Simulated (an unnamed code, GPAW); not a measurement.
**Optical spectrum of Cu3SeI (model structure), level by level**

Aim: to see which settings the spectrum of Cu3SeI (model structure) depends on. The structure is a model built here, which may or may not match a known phase. It was built so: All Ag replaced by Cu and S replaced by Se in the R3 structure of Ag3SI. The cell is first relaxed with the unnamed code.

Main program and level: GPAW 26.7.0; DFT, PBE, plane-wave PAW (GPAW data sets), scalar-relativistic, RPA, optical limit.

Most raw output is cut from this account.

## Step 1: Starting point

The structure is trigonal, space group R3 (No. 146). Conventional cell: a = 6.664 Å, b = 6.664 Å, c = 8.162 Å, α = 90.00°, β = 90.00°, γ = 120.00°. Nearest to I lie 6 Cu at 2.93 to 3.06 Å. Nearest to Se lie 6 Cu at 2.44 to 2.46 Å. Nearest to Cu lie 2 Se at 2.44 to 2.46 Å and 4 Cu at 2.92 to 3.01 Å and 2 I at 2.93 to 3.06 Å. All Ag replaced by Cu and S replaced by Se in the R3 structure of Ag3SI. Farther neighbours and most contacts between anions are not listed.

## Step 2: Relaxation

Spectra hang on bond lengths, so the cell is first brought to its minimum.

This step: DFT, PBE, plane-wave PAW, default files, scalar-relativistic, relaxation (unnamed code).

The input, input.yaml:

```yaml
crystal:
  lattice:
    - [3.33220152, 1.92384744, 2.72073115]
    - [-3.33220152, 1.92384744, 2.72073115]
    - [0.0, -3.84769489, 2.72073115]
  atoms:
    - { symbol: I, position: [0.5, 0.5, 0.5] }
    - { symbol: Se, position: [0.0319, 0.0319, 0.0319] }
    - { symbol: Cu, position: [0.8895, 0.0175, 0.53] }
    - { symbol: Cu, position: [0.0175, 0.53, 0.8895] }
    - { symbol: Cu, position: [0.53, 0.8895, 0.0175] }
kpoints:
  mp_grid: { grid: [5, 5, 5] }
scf:
  occupations: { method: fermi_dirac, width: 0.05 }
hamiltonian:
  xc: pbe
output:
  forces: true
  stress: true
relax:
  f_tol: 0.02
  max_steps: 50
  cell: {}
```

Started as:

```console
$ dft run input.yaml --threads 1 --pin off --max-ram 4096MiB --backend cpu --events-out ev --progress --plain --runs-dir out
```

Wall time 77 s (1 thread of Intel Xeon Platinum 8488C (Sapphire Rapids), shared host); peak memory 0.49 GiB.

Relaxation path:

```
step  energy less that of the first step (eV)  largest force component (eV/Å)  pressure (GPa)  volume (Å³)
   1                                   0.0000                          0.3830           -2.22       104.65
   2                                  -0.1883                          0.3452           -0.55        99.74
   3                                  -0.2870                          0.1265            1.47        94.75
   4                                  -0.3007                          0.0520           -0.67        98.13
   5                                  -0.3026                          0.0786           -0.19        97.77
   6                                  -0.3051                          0.0445           -0.05        97.11
   7                                  -0.3055                          0.0183            0.02        97.07
   8                                  -0.3055                          0.0124           -0.02        97.09
   9                                  -0.3055                          0.0003            0.00        97.08
 10*                                  -0.3021                          0.0003            0.02        97.08
```

Relaxation steps marked * repeat the geometry before them on a plane-wave basis chosen anew for their cell, so energy and pressure can jump there.

The run keeps the 3 symmetry operations that it works with, so distortions that break them were not tested.

```
conventional cell, symmetrised  before  after  change
                         a (Å)   6.664  6.447  -3.3 %
                         b (Å)   6.664  6.447  -3.3 %
                         c (Å)   8.162  8.091  -0.9 %
              volume (Å³/atom)   20.93  19.42  -7.2 %
```

The atoms that moved most (Å, as changes of fractional coordinates times the final cell):

```
atom      dx      dy      dz  length
 Cu5   0.230  -0.039  -0.066   0.242
 Cu4  -0.081   0.218  -0.066   0.242
 Cu3  -0.149  -0.179  -0.066   0.242
 Se2   0.000   0.000   0.186   0.186
  I1   0.000   0.000   0.013   0.013
```

The relaxed structure:

```
I Se Cu
1.0
     3.22338    1.86102    2.69710
    -3.22338    1.86102    2.69710
     0.00000   -3.72204    2.69710
I Se Cu
1 1 3
Direct
  0.50166 0.50166 0.50166
  0.05488 0.05488 0.05488
  0.84217 0.01628 0.55390
  0.01628 0.55390 0.84217
  0.55390 0.84217 0.01628
```

The relaxation ends with a largest force component of 3.3e-4 eV/Å and a pressure of 0.02 GPa.

## Step 3: Ground state

First the ground state: is it a metal or has it a gap?

This step: DFT, PBE, plane-wave PAW (GPAW data sets), scalar-relativistic, ground state (GPAW 26.7.0).

The input, gs.py:

```python
from ase import Atoms
from ase.dft.bandgap import bandgap
from gpaw import GPAW, PW, FermiDirac

atoms = Atoms(['I', 'Se', 'Cu', 'Cu', 'Cu'],
              cell=[[3.22338107, 1.86101993, 2.69709895],
                    [-3.22338107, 1.86101993, 2.69709895],
                    [0.00000000, -3.72203986, 2.69709895]],
              scaled_positions=[[0.50166368, 0.50166368, 0.50166368],
                                [0.05488263, 0.05488263, 0.05488263],
                                [0.84217165, 0.01628323, 0.55389881],
                                [0.01628323, 0.55389881, 0.84217165],
                                [0.55389881, 0.84217165, 0.01628323]],
              pbc=[True, True, True])
atoms.calc = GPAW(mode=PW(450), xc='PBE', kpts={'size': (5, 5, 5), 'gamma': True},
                  occupations=FermiDirac(0.05), maxiter=150, txt='gs.txt')
print('energy (eV)', atoms.get_potential_energy())
print('Fermi level (eV)', atoms.calc.get_fermi_level())
print('valence electrons', atoms.calc.get_number_of_electrons())
print('gap (eV)', bandgap(atoms.calc, output=None)[0])
print('direct gap (eV)', bandgap(atoms.calc, direct=True, output=None)[0])
atoms.calc.write('gs.gpw')
```

Started as:

```console
$ OMP_NUM_THREADS=1 python gs.py
```

Read-outs, printed or worked out from the files:

| Item | Value |
| --- | --- |
| energy | -15.94 eV |
| Fermi energy | 6.586 eV |
| gap on the k-mesh | 0.6448 eV |
| direct gap on the mesh | 0.8358 eV |
| electrons | 46 |

There is a gap, 0.64 eV on this mesh (points off the mesh can give less), so no carriers' term is needed.

## Step 4: Bands for the response

The response needs many more empty bands than the density does.

This step: DFT, PBE, plane-wave PAW (GPAW data sets), scalar-relativistic, bands at fixed density (GPAW 26.7.0).

The input, nscf.py:

```python
from ase.dft.bandgap import bandgap
from gpaw import GPAW, FermiDirac

calc = GPAW('gs.gpw').fixed_density(kpts={'size': (6, 6, 6), 'gamma': True}, nbands=53, convergence={'bands': 47},
                                    occupations=FermiDirac(0.001), txt='nscf.txt')
print('gap (eV)', bandgap(calc, output=None)[0])
print('direct gap (eV)', bandgap(calc, direct=True, output=None)[0])
calc.write('full.gpw', mode='all')
```

Started as:

```console
$ OMP_NUM_THREADS=1 python nscf.py
```

This step gave:

```
gap on the k-mesh : 0.6439 eV
```

## Step 5: Dielectric function, RPA

Local fields let the induced charge screen the field inside the cell, which as a rule lowers ε, most along directions where the density is uneven.

This step: DFT, PBE, plane-wave PAW (GPAW data sets), scalar-relativistic, RPA, optical limit (GPAW 26.7.0).

The input, df.py:

```python
from gpaw.response.df import DielectricFunction

df = DielectricFunction('full.gpw', frequencies={'type': 'nonlinear', 'domega0': 0.03, 'omega2': 8},
                        ecut=30,
                        eta=0.2,
                        nbands=47,
                        txt='df.txt')
for direction in ['x', 'z']:
    df.get_dielectric_function(xc='RPA', direction=direction, filename=f'df_{direction}.csv')
```

Started as:

```console
$ OMP_NUM_THREADS=1 python df.py
```

Numbers from this step:

```
electronic dielectric constant ε∞, mean over x, y and z (by symmetry where fewer were run) : 11.89
```

Sum at mesh points, not converged in k; values under the direct gap are tails of Lorentzian lines. Im ε against photon energy; read off at these points:

```
photon energy (eV)  E ∥ x  E ∥ z
              0.00      0      0
              0.50  0.516  0.785
              1.00   1.62   2.27
              1.50   4.89   4.27
              2.00   5.68   7.65
              2.50   7.65   12.6
              2.78   9.89   13.6
              3.00   10.8   11.8
              3.14   11.0   10.5
              3.50   10.4   7.95
              4.00   10.3   7.47
              4.50   8.94   7.10
              5.00   7.58   7.28
              5.50   7.45   7.64
              6.00   6.56   8.67
              6.50   5.92   6.69
              7.00   4.90   5.44
              7.50   4.05   4.13
              8.00   3.98   3.74
              8.50   3.41   3.09
              9.00   3.24   2.88
              9.50   2.83   2.63
             10.00   2.50   2.24
             10.50   2.09   2.02
             11.00   1.83   1.82
             11.50   1.56   1.69
             12.00   1.45   1.52
             12.50   1.36   1.34
             13.00   1.17   1.16
             13.50   1.07   1.03
             14.00  0.993  0.958
             14.50  0.903  0.872
             15.00  0.815  0.814
             15.50  0.764  0.725
             16.00  0.710  0.718
```

The Im ε (E ∥ x) has its highest peak at 3.14 eV. 

## Step 6: Bootstrap kernel with scissors of 1.5 eV

The bootstrap kernel takes its long-range strength from the dielectric function itself, with no typed parameter.

This step: DFT, PBE, plane-wave PAW (GPAW data sets), scalar-relativistic, linear-response TDDFT with the bootstrap kernel, optical limit (GPAW 26.7.0).

The input, df.py:

```python
from gpaw.response.df import DielectricFunction

df = DielectricFunction('full.gpw', frequencies={'type': 'nonlinear', 'domega0': 0.03, 'omega2': 8},
                        ecut=30,
                        eta=0.2,
                        nbands=47,
                        eshift=1.5,
                        txt='df.txt')
for direction in ['x']:
    df.get_dielectric_function(xc='Bootstrap', direction=direction, filename=f'df_{direction}.csv')
```

Started as:

```console
$ OMP_NUM_THREADS=1 python df.py
```

Read-outs, printed or worked out from the files:

| Item | Value |
| --- | --- |
| electronic dielectric constant ε∞ along x | 9.115 |

The sum runs over mesh points 0.23 Å⁻¹ apart with no interpolation, so peaks are partly noise of the mesh and static values carry its error.

The runs together. The Im ε by photon energy; read off at these points:

```
photon energy (eV)  base run  bootstrap kernel with scissors of 1.5 eV
               0.0         0                                         0
               1.0      1.62                                     0.192
               2.0      5.68                                     0.920
               3.0      10.8                                      7.02
               3.1      11.0                                      8.20
               4.0      10.3                                      10.1
               4.5      8.94                                      13.0
               5.0      7.58                                      11.4
               6.0      6.56                                      8.90
               7.0      4.90                                      7.25
               8.0      3.98                                      5.55
               9.0      3.24                                      3.86
              10.0      2.50                                      3.23
              11.0      1.83                                      2.68
              12.0      1.45                                      1.98
              13.0      1.17                                      1.50
              14.0     0.993                                      1.32
              15.0     0.815                                      1.04
              16.0     0.710                                     0.882
```

ε∞ along x goes from 11.6 to 9.11. Kernel and scissors change together here, so their effects are mixed.

## Step 7: ALDA kernel

The adiabatic LDA kernel adds short-range exchange and correlation to the response; in crystals it binds no excitons.

This step: DFT, PBE, plane-wave PAW (GPAW data sets), scalar-relativistic, linear-response TDDFT with the ALDA kernel, optical limit (GPAW 26.7.0).

The input, df.py:

```python
from gpaw.response.df import DielectricFunction

df = DielectricFunction('full.gpw', frequencies={'type': 'nonlinear', 'domega0': 0.03, 'omega2': 8},
                        ecut=30,
                        eta=0.2,
                        nbands=47,
                        txt='df.txt')
for direction in ['x']:
    df.get_dielectric_function(xc='ALDA', direction=direction, filename=f'df_{direction}.csv')
```

Started as:

```console
$ OMP_NUM_THREADS=1 python df.py
```

Numbers from this step:

| Item | Value |
| --- | --- |
| electronic dielectric constant ε∞ along x | 11.72 |

The runs together. Table of Im ε by photon energy; read off at these points:

```
photon energy (eV)  base run  ALDA kernel
              0.00         0            0
              0.50     0.516        0.519
              1.00      1.62         1.63
              1.50      4.89         4.93
              2.00      5.68         5.70
              2.50      7.65         7.70
              3.00      10.8         10.9
              3.14      11.0         11.1
              3.50      10.4         10.5
              4.00      10.3         10.5
              4.50      8.94         9.12
              5.00      7.58         7.75
              5.50      7.45         7.66
              6.00      6.56         6.79
              6.50      5.92         6.13
              7.00      4.90         5.05
              7.50      4.05         4.22
              8.00      3.98         4.14
              8.50      3.41         3.54
              9.00      3.24         3.35
              9.50      2.83         2.88
             10.00      2.50         2.54
             10.50      2.09         2.11
             11.00      1.83         1.86
             11.50      1.56         1.58
             12.00      1.45         1.47
             12.50      1.36         1.38
             13.00      1.17         1.17
             13.50      1.07         1.08
             14.00     0.993        0.996
             14.50     0.903        0.907
             15.00     0.815        0.821
             15.50     0.764        0.774
             16.00     0.710        0.722
```

ε∞ along x goes from 11.6 to 11.7.

## Step 8: Fewer bands

Transitions reach only as high as the empty bands summed, and the bands left out also lower the static response.

This step: DFT, PBE, plane-wave PAW (GPAW data sets), scalar-relativistic, RPA, optical limit (GPAW 26.7.0).

The input, df.py:

```python
from gpaw.response.df import DielectricFunction

df = DielectricFunction('full.gpw', frequencies={'type': 'nonlinear', 'domega0': 0.03, 'omega2': 8},
                        ecut=30,
                        eta=0.2,
                        nbands=31,
                        txt='df.txt')
for direction in ['x']:
    df.get_dielectric_function(xc='RPA', direction=direction, filename=f'df_{direction}.csv')
```

Started as:

```console
$ OMP_NUM_THREADS=1 python df.py
```

Numbers from this step:

| Quantity | Value |
| --- | --- |
| electronic dielectric constant ε∞ along x | 11.30 |

[end of part 1 of 2]

[Machine, clock and banner lines and Python warnings are left out of the logs.]

[Logs are printed without paths, hosts, clocks, repeated set-up lines and the standing remarks that a program may print on its own settings, such as how far it seeks lower states.]

[Hosts, paths, dates, database ids (printed as entryN), source tags and the programs' standing remarks are cut or masked in the printed files.]
